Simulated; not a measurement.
# FeAs2 (Lollingite): band gap by G0W0 on LDA, part 2 of 3

Wanted: the gap of FeAs2 (Lollingite) with a many-body correction, and the time that it takes.

LDA, then G0W0 on it, plane waves, PAW. Known limits of the many-body steps: finite bands, screening cutoff and k mesh; no spin-orbit coupling in G0W0; no spin polarisation; large ε∞ on the G0W0 mesh.

So far. Step 2 (The LDA band structure): Over mesh and path the gap is 0.238 eV, from k = (0.000, 0.500, 0.200) to k = (0.000, 0.000, 0.300). The least direct gap found is 0.433 eV, at k = (0.000, 0.250, 0.250).

In doubt: one-shot GW on d or f shells is unsure (step 3), so the values of those runs are not to be relied on.

## Step 3: G0W0 on the 4×4×6 mesh

G0W0 replaces the xc potential by a self-energy built once from the orbitals of the start. Levels are corrected in the window of bands that the input names, at points of the mesh.

This step: G0W0 on LDA, plane waves, PAW.

File input.yaml:

```yaml
crystal:
  lattice:
    - [5.3012, 0.0, 0.0]
    - [0.0, 5.9858, 0.0]
    - [0.0, 0.0, 2.8822]
  atoms:
    - { symbol: Fe, position: [0.0, 0.0, 0.0] }
    - { symbol: Fe, position: [0.5, 0.5, 0.5] }
    - { symbol: As, position: [0.1763, 0.3624, 0.0] }
    - { symbol: As, position: [0.8237, 0.6376, 0.0] }
    - { symbol: As, position: [0.6763, 0.1376, 0.5] }
    - { symbol: As, position: [0.3237, 0.8624, 0.5] }
kpoints:
  mp_grid: { grid: [4, 4, 6] }
hamiltonian:
  xc: lda
scf:
  occupations: { method: fixed }
gw:
  n_empty_bands: 724
  ecut_chi: 230.0
  qp_bands: [v2, c2]
  qp_kpoints: band_edges
  screening: { model: contour_deformation }
```

The run is started by

```sh
> dft run input.yaml --threads 3 --pin off --max-ram 92160MiB --backend cuda --events-out ev --progress --plain --runs-dir out --devices 1 --max-vram 13GiB  # rebuilt from the run's record
```

Numbers of over 12 decimals in the logs are rounded to 6 here.

The program printed:

```text
GPUs: using 1 of 1 available (devices: 1).
[...]
GPU FFT provider: cuFFT
GPU libraries: cuBLAS 13.8.2, cuFFT 12.4.0, cuSOLVER 12.3.4
Crystal: 6 atoms, lattice volume = 91.458 Å³
Basis set: ecut = 420 eV, 1781 PW (Γ)
Bands: 56, of which v1, the nominal top of the filled ones, is band 46 counted from 1 (45 counted from 0)
Symmetry: 8 space group operations
[...]
k-points: 36 of 96
[...]
GPU buffer pool allocated for 32400 grid points (all kernels)
[...]
SCF iter   1: F=—  HF=-27936.826389 eV  |F-HF|=—  |Δ(HF+E_count)|=         —  Δρ=9.49e-3  dr2=4.18e-2  ethr=1.77e-3  ⟨swp⟩=4.4  Hψ=5913  notcnv=0  defer=261
[...]
SCF iter   9: F=-27936.816318 eV  HF=-27936.816318 eV  |F-HF|=3.05e-8  |Δ(HF+E_count)|=   1.74e-8  Δρ=6.28e-6  dr2=3.48e-8  ethr=1.09e-10  ⟨swp⟩=8.4  Hψ=6505  notcnv=0
SCF 1 converged in 9 iterations: F = -27936.816318 eV  dr2 = 3.48e-8
[...]
NSCF: frozen V_eff on 36 k-points
the band table was solved once the SCF had ended and its energy, with any forces and stress, was formed, with the checks that follow a solve (7571 applications of the Hamiltonian). They found nothing against the state; the energy, forces and stress were not computed again (output.eigenvalues in the input reference)
[...]
G₀W₀ screening: q 1/36
[... further progress lines ...]
SCF converged after 9 iterations
Free energy (F): -27936.816318 eV
[...]
Internal energy: -27936.816318 eV  (E = F + TS)
E sigma→0 (E₀):  -27936.816318 eV
Fermi energy:    14.240246 eV
[...]
--- Band table (eV; the first three rows and the last of 36) ---
  k-point 0: bands = [... 42 lower, 13.6783, 14.0303, 14.0827, 14.1629, 15.8356, 16.7035, 18.4363, 18.9442, ... 6 higher]
  k-point 1: bands = [... 42 lower, 13.6512, 13.7147, 13.8894, 13.9335, 14.7762, 15.9045, 16.3975, 17.6391, ... 6 higher]
  k-point 2: bands = [... 42 lower, 13.2988, 13.4734, 13.5829, 13.9085, 14.4943, 14.8592, 15.8490, 16.0193, ... 6 higher]
  k-point 35: bands = [... 42 lower, 13.4338, 13.4338, 14.2046, 14.2046, 14.7983, 14.7983, 16.6746, 16.6746, ... 6 higher]
--- G₀W₀: contour deformation, 9 samples at zero and on the imaginary axis and 1 off it, 96 q-points, 724 empty bands' worth ---
  eigenvalues of the whole cell's RPA ε∞ on this k-mesh (on a slab, of 1 + 4πα/V) = 25.8944, 28.4382, 41.2885; static W/v taken at q = 0 is 0.032753
  gw.qp_kpoints: band_edges: 36 of 36 stored k-points solved, in 2 passes; an edge of the gap read off the rows below is read off those points alone
  `?` marks the rows in doubt; gw_qp.tsv's column doubts and the gw_qp event give each row's grounds
    ik  band        ε_KS         Σx   Σc(E_QP)       V_xc       Z   E_QP_lin       E_QP  E_QP is
     0    45     14.0827   -35.0041     5.5361   -30.2494  0.6062    14.8388    14.8642  root
     0    46     14.1629   -35.2905     5.5456   -30.5366  0.6078    14.9315    14.9546  root
     0    47     15.8356   -26.0968    -2.9786   -29.9278  0.6633    16.6879    16.6879  root
     0    48     16.7035   -11.0035    -4.3227   -15.4125  0.7580    16.7899    16.7897  root
     1    45     13.8894   -30.1463     2.6393   -28.2512  0.6346    14.6118    14.6337  root
     1    46     13.9335   -33.6180     5.2838   -29.0750  0.6003    14.6422    14.6743  root
     1    47     14.7762   -20.2250    -2.8857   -23.6327  0.6760    15.3069    15.2982  root
     1    48     15.9045   -24.8139    -3.1556   -28.7546  0.6657    16.6917    16.6896  root
     2    45     13.5829   -32.8343     5.1838   -28.3944  0.5973    14.2973    14.3269  root ?
     2    46     13.9085   -30.8147     2.7043   -28.8835  0.6295    14.6615    14.6817  root
     2    47     14.4943   -25.7105    -2.9681   -29.5015  0.6281    15.3367    15.3171  root
     2    48     14.8592   -20.8474    -3.6892   -25.1321  0.6649    15.4682    15.4546  root
     3    45     13.9161   -30.9242     4.2016   -27.3730  0.6227    14.5417    14.5665  root
     3    46     13.9161   -30.9242     4.2016   -27.3730  0.6227    14.5417    14.5665  root
     3    47     14.7694   -24.8285    -4.1588   -29.7982  0.6226    15.5999    15.5803  root
     3    48     14.7694   -24.8285    -4.1588   -29.7982  0.6226    15.5999    15.5803  root
     4    45     14.0570   -34.7610     5.5548   -29.9762  0.6055    14.8010    14.8270  root
     4    46     14.1007   -34.7400     5.5380   -29.9701  0.6072    14.8446    14.8689  root
     4    47     15.9631   -24.2803    -3.3666   -28.4293  0.6746    16.7494    16.7455  root
     4    48     16.8862   -16.1693    -4.2320   -20.8041  0.7291    17.2940    17.2889  root
     5    45     13.9154   -27.7588     3.4481   -24.7793  0.6447    14.3710    14.3840  root
     5    46     14.1802   -32.4338     4.1861   -28.9713  0.6298    14.8878    14.9038  root
     5    47     15.0196   -20.5027    -2.8090   -23.8350  0.6721    15.5440    15.5428  root
     5    48     16.1070   -16.1396    -3.6740   -20.1389  0.7215    16.4329    16.4322  root
     6    45     13.5343   -30.0991     4.5614   -26.1487  0.6157    14.1294    14.1453  root
     6    46     14.0773   -31.0738     3.6934   -28.0647  0.6370    14.7459    14.7617  root
     6    47     14.5407   -25.2702    -3.3087   -29.3975  0.6297    15.3796    15.3594  root
     6    48     14.8557   -23.1996    -3.0319   -26.9182  0.6499    15.5535    15.5425  root
     7    45     13.7394   -30.6614     4.2848   -27.0209  0.6204    14.3623    14.3838  root
     7    46     13.7394   -30.6614     4.2848   -27.0209  0.6204    14.3623    14.3838  root
     7    47     14.7750   -25.2777    -4.1387   -30.2532  0.6179    15.6290    15.6118  root
     7    48     14.7750   -25.2777    -4.1387   -30.2532  0.6179    15.6290    15.6118  root
     8    45     14.0370   -34.4264     5.5707   -29.6095  0.6044    14.7638    14.7908  root
     8    46     14.0370   -34.4264     5.5707   -29.6095  0.6044    14.7638    14.7908  root
     8    47     16.6247   -19.0745    -4.5359   -24.1695  0.6985    17.1863    17.1837  root
     8    48     16.6247   -19.0745    -4.5359   -24.1695  0.6985    17.1863    17.1837  root
     9    45     14.2402   -30.0213     3.8228   -26.7751  0.6499    14.8073    14.8169  root
     9    46     14.2402   -30.0213     3.8228   -26.7751  0.6499    14.8073    14.8169  root
     9    47     15.5699   -19.9090    -2.9670   -23.3624  0.6935    16.0568    16.0563  root
     9    48     15.5699   -19.9090    -2.9670   -23.3624  0.6935    16.0568    16.0563  root
    10    45     14.0701   -27.4978     3.0348   -24.9429  0.6571    14.5414    14.5501  root
[...]
14    45     13.6061   -33.1406     5.2618   -28.6341  0.5962    14.3299    14.3613  root ?
[...]
33    45     14.0891   -30.0206     3.9461   -26.6593  0.6437    14.6611    14.6738  root
    33    46     14.0891   -30.0206     3.9461   -26.6593  0.6437    14.6611    14.6738  root
    33    47     15.4289   -22.9193    -3.4907   -27.1720  0.6794    16.1927    16.1909  root
    33    48     15.4289   -22.9193    -3.4907   -27.1720  0.6794    16.1927    16.1909  root
    34    45     14.0194   -28.7950     3.7908   -25.5271  0.6455    14.5303    14.5423  root
    34    46     14.0194   -28.7950     3.7908   -25.5271  0.6455    14.5303    14.5423  root
    34    47     14.6941   -23.8985    -3.8221   -28.5042  0.6447    15.4998    15.4776  root
    34    48     14.6941   -23.8985    -3.8221   -28.5042  0.6447    15.4998    15.4776  root
    35    45     14.2046   -22.5429     2.1327   -20.5693  0.7067    14.3629    14.3637  root
    35    46     14.2046   -22.5429     2.1327   -20.5693  0.7067    14.3629    14.3637  root
    35    47     14.7983   -25.4952    -4.3779   -30.7293  0.6171    15.6788    15.6545  root
    35    48     14.7983   -25.4952    -4.3779   -30.7293  0.6171    15.6788    15.6545  root
```

Elapsed: 4.8 min, on 1 × NVIDIA H100 80GB HBM3 (shared by 6 runs) with 3 threads of AMD EPYC 7R13 (Zen 3), shared host; peak memory 5.4 GiB.

Numbers from this step:

```
bands summed                                    : 770
RPA ε∞ on this mesh (eigenvalues)               : 25.89, 28.44, 41.29
plane waves in the screening matrix             : 757
q-points in the mesh                            : 96
G0W0 gap over the corrected points              : 0.3436 eV
k of the valence top                            : 0, 0, 0
k of the conduction bottom                      : 0, 0, 0.1667
starting gap on the mesh                        : 0.2540 eV
Z at the valence top                            : 0.6078
Z at the conduction bottom                      : 0.6760
least direct G0W0 gap over the corrected points : 0.5977 eV
```

Over all 36 irreducible mesh points the G0W0 gap is 0.344 eV, from k = Γ to k = (0.000, 0.000, 0.167). The LDA gap of this run on the mesh is 0.254 eV. Other states bound it: the two that bound the G0W0 gap lie 0.613 eV apart in LDA, so state for state the correction is 0.344 − 0.613 = −0.269 eV, while gap against gap it is 0.344 − 0.254 = +0.090 eV. The start of this run differs from the step before in mesh (4×4×8 and 4×4×6) and occupations. The program marks 2 of the 144 corrected levels as in doubt (Z under floor), neither edge state among them.

Labels follow the order of the start: v1 is the top filled band, c1 the lowest empty one; levels that stay degenerate share a row, the window can cut a multiplet, doubted levels are not marked in this list, bands outside the window were not corrected, and the list may be a part of the corrected levels. The levels before and after the correction (eV, zero at the valence-band top of each column):

```
           conduction bottom  valence top
Kohn-Sham               0.25         0.00
     G0W0               0.34         0.00
```

```
                    level  occupation  energy (eV)
Kohn-Sham            Γ v2           2       -0.158
Kohn-Sham            Γ v1           2       -0.077
Kohn-Sham            Γ c1           0        1.595
Kohn-Sham            Γ c2           0        2.463
Kohn-Sham  (0 0 0.167) v2           2       -0.351
Kohn-Sham  (0 0 0.167) v1           2       -0.307
Kohn-Sham  (0 0 0.167) c1           0        0.536
Kohn-Sham  (0 0 0.167) c2           0        1.664
     G0W0            Γ v2           2       -0.090
     G0W0            Γ v1           2        0.000
     G0W0            Γ c1           0        1.733
     G0W0            Γ c2           0        1.835
     G0W0  (0 0 0.167) v2           2       -0.321
     G0W0  (0 0 0.167) v1           2       -0.280
     G0W0  (0 0 0.167) c1           0        0.344
     G0W0  (0 0 0.167) c2           0        1.735
```

The parts of the quasiparticle energy for the two states that bound the G0W0 gap, in eV on the run's own scale (QP = start + Σx + Σc − Vxc, with Σc at the quasiparticle energy):

```
             edge                      k  band   start       Σx      Σc      Vxc      Z      QP
      valence top                      Γ    46  14.163  −35.291   5.546  −30.537  0.608  14.955
conduction bottom  (0.000, 0.000, 0.167)    47  14.776  −20.225  −2.886  −23.633  0.676  15.298
```

## Step 4: Spin-orbit coupling in LDA

This run has two-component orbitals with spin-orbit coupling.

This step: DFT, LDA with spin-orbit coupling, plane waves, PAW.

input.yaml, the sections that differ from step 3:

```yaml
kpoints:
  mp_grid: { grid: [4, 4, 8] }
  band_path:
    path:
      - [0.0, 0.0, 0.0]
      - [0.5, 0.0, 0.0]
      - [0.5, 0.5, 0.0]
      - [0.0, 0.5, 0.0]
      - [0.0, 0.0, 0.5]
      - [0.5, 0.0, 0.5]
      - [0.5, 0.5, 0.5]
      - [0.0, 0.5, 0.5]
      - [0.0, 0.5, 0.2]
      - [0.0, 0.0, 0.3]
      - [0.0, 0.25, 0.25]
    npoints: 1
scf:
  occupations: { method: fermi_dirac, width: 0.02 }
  n_extra_bands: 12
magnetization:
  noncollinear: true
  spin_orbit: true
output:
  eigenvalues: true
  write_density: true
  write_potential: true
  elf: true
  volumetric_format: npy
# crystal, hamiltonian: as in step 3
# gw: removed
```

The program printed:

```text
[...]
GPUs: using 1 of 1 available (devices: 1).
[...]
non-collinear run that drives no moment, with spin-orbit: no starting moment large enough to seed its density (crystal.atoms[].spin), no starting occupations that ask for one, no magnetisation constraint and no magnetic field, so the semilocal B_xc is pinned to zero
[...]
GPU FFT provider: cuFFT
GPU libraries: cuBLAS 13.8.2, cuFFT 12.4.0, cuSOLVER 12.3.4
Crystal: 6 atoms, lattice volume = 91.458 Å³
Basis set: ecut = 420 eV, 1781 PW (Γ)
Bands: 104, of which v1, the nominal top of the filled ones, is band 92 counted from 1 (91 counted from 0)
Symmetry: 8 space group operations + 8 with time reversal
[...]
k-points: 45 of 128
Projection manifold: j_resolved (fully-relativistic pseudo-atomic orbitals)
[...]
GPU buffer pool allocated for 32400 grid points (all kernels)
[...]
SCF iter   1: F=—  HF=-27948.183188 eV  |F-HF|=—  |Δ(HF+E_count)|=         —  Δρ=2.93e-1  dr2=1.04e2  dr2_m=0.00e0 (ungated)  ethr=3.10e-3  |M|=0.00e0 ∫|m|=0.00e0 μB  |m|>n=0.0e0 m-floor=0.0e0 τ_xc=0.0e0  β_m=0.30  ⟨swp⟩=5.2  Hψ=9704  notcnv=0
[...]
spin=Noncollinear: Kerker preconditioning applied to the charge; magnetization (m_x, m_y, m_z) channels mix plain (no charge-response kernel on spin).
SCF iter   2: F=—  HF=-27941.719225 eV  |F-HF|=—  |Δ(HF+E_count)|=    6.46e0  Δρ=1.99e-1  dr2=2.07e1  dr2_m=0.00e0 (ungated)  ethr=3.10e-3  |M|=0.00e0 ∫|m|=0.00e0 μB  |m|>n=0.0e0 m-floor=0.0e0 τ_xc=0.0e0  β_m=0.25  ⟨swp⟩=4.0  Hψ=5549  notcnv=0  defer=238
[...]
spin=Noncollinear: Resta preconditioning applied to the charge; magnetization (m_x, m_y, m_z) channels mix plain (no charge-response kernel on spin).
SCF iter   3: F=—  HF=-27938.927467 eV  |F-HF|=—  |Δ(HF+E_count)|=    2.79e0  Δρ=6.57e-2  dr2=3.35e0  dr2_m=0.00e0 (ungated)  ethr=3.10e-3  |M|=0.00e0 ∫|m|=0.00e0 μB  |m|>n=0.0e0 m-floor=0.0e0 τ_xc=0.0e0  β_m=0.20  ⟨swp⟩=3.1  Hψ=5066  notcnv=0  defer=248
[...]
SCF iter  13: F=-27937.677942 eV  HF=-27937.677942 eV  |F-HF|=9.60e-10  |Δ(HF+E_count)|=   3.65e-8  Δρ=2.07e-6  dr2=2.01e-9  dr2_m=0.00e0 (ungated)  ethr=1.09e-10  |M|=0.00e0 ∫|m|=0.00e0 μB  |m|>n=0.0e0 m-floor=0.0e0 τ_xc=0.0e0  ⟨swp⟩=8.8  Hψ=8858  notcnv=0
SCF 1 converged in 13 iterations: F = -27937.677942 eV  dr2 = 2.01e-9
[...]
SCF converged after 13 iterations
Magnetization: |M| = 0.0000 μB,  M = (+0.0000, +0.0000, +0.0000) μB
Absolute magnetization: 0.0000 μB (∫|m|)
  site 0: m = (+0.0000, +0.0000, +0.0000) μB, |m| = 0.0000 μB  (R = 0.97 Å)
  site 1: m = (+0.0000, +0.0000, +0.0000) μB, |m| = 0.0000 μB  (R = 0.97 Å)
  site 2: m = (+0.0000, +0.0000, +0.0000) μB, |m| = 0.0000 μB  (R = 0.97 Å)
  site 3: m = (+0.0000, +0.0000, +0.0000) μB, |m| = 0.0000 μB  (R = 0.97 Å)
  site 4: m = (+0.0000, +0.0000, +0.0000) μB, |m| = 0.0000 μB  (R = 0.97 Å)
  site 5: m = (+0.0000, +0.0000, +0.0000) μB, |m| = 0.0000 μB  (R = 0.97 Å)
Free energy (F): -27937.677942 eV
[...]
Internal energy: -27937.677915 eV  (E = F + TS)
E sigma→0 (E₀):  -27937.677929 eV
Entropy (-TS):   -0.000027 eV (-0.004 meV/atom)
Fermi energy:    14.374010 eV
[...]
--- Band table (eV; the first three rows and the last of 45) ---
  k-point 0: bands = [... 88 lower, 14.0885, 14.0885, 14.1760, 14.1760, 15.8386, 15.8386, 16.7003, 16.7003, ... 8 higher]
  k-point 1: bands = [... 88 lower, 13.9571, 13.9571, 14.0505, 14.0505, 15.1986, 15.1986, 15.9382, 15.9382, ... 8 higher]
  k-point 2: bands = [... 88 lower, 13.6537, 13.6537, 13.8378, 13.8378, 14.4942, 14.4942, 15.2416, 15.2416, ... 8 higher]
  k-point 44: bands = [... 88 lower, 14.2019, 14.2019, 14.2019, 14.2019, 14.8073, 14.8073, 14.8073, 14.8073, ... 8 higher]
```

Wall time 14 s (1 × NVIDIA H100 80GB HBM3 (shared by 6 runs) with 3 threads); peak memory 1.3 GiB; 32 s of CPU time.

This step gave:

- gap: 0.2263 eV
- valence top at: k = (0.000, 0.500, 0.200)
- conduction bottom at: k = (0.000, 0.000, 0.300)
- least direct gap: 0.4334 eV

Over mesh and listed points the gap is 0.226 eV, from k = (0.000, 0.500, 0.200) to k = (0.000, 0.000, 0.300). The least direct gap found is 0.433 eV, at k = (0.000, 0.250, 0.250). LDA+SOC against LDA: 0.226 − 0.238 = −0.012 eV, with the same mesh, set of files (read in its fully relativistic form for the spin-orbit run) and cutoff, and both edges at the same k points. The spin-orbit run sees mesh and listed points alone, so its gap is an upper bound: the coupling can move an edge off these points, and the change over the zone, its sign included where it is small, is not known.

(Continued in part 3 of 3.)

[Paths, hosts, dates, memory and timing lines, banners, echoed tables and standing remarks are left out of the program output.]

[Logs are printed without paths, hosts, clocks, repeated set-up lines and the standing remarks that a program may print on its own settings, such as how far it seeks lower states.]

[Runs of the session that timed out or met a known fault of the program may be left out.]

[Cells called generated may have been cut or substituted from an entry of the Crystallography Open Database or the Materials Project.]

[Hosts, paths, dates, database ids (printed as entryN), source tags and the programs' standing remarks are cut or masked in the printed files.]

[Where an RPA ε∞ is given, it is that of the G0W0 mesh and is not shown converged in it. Names of k-points follow the symmetry that the program found, which can be lower than the space group named. Band edges on a path are those of the sampled points; other points can move an edge, and change direct to indirect where valleys lie close.]

[Hybrid gaps are those of their k-mesh and are not shown converged in it.]
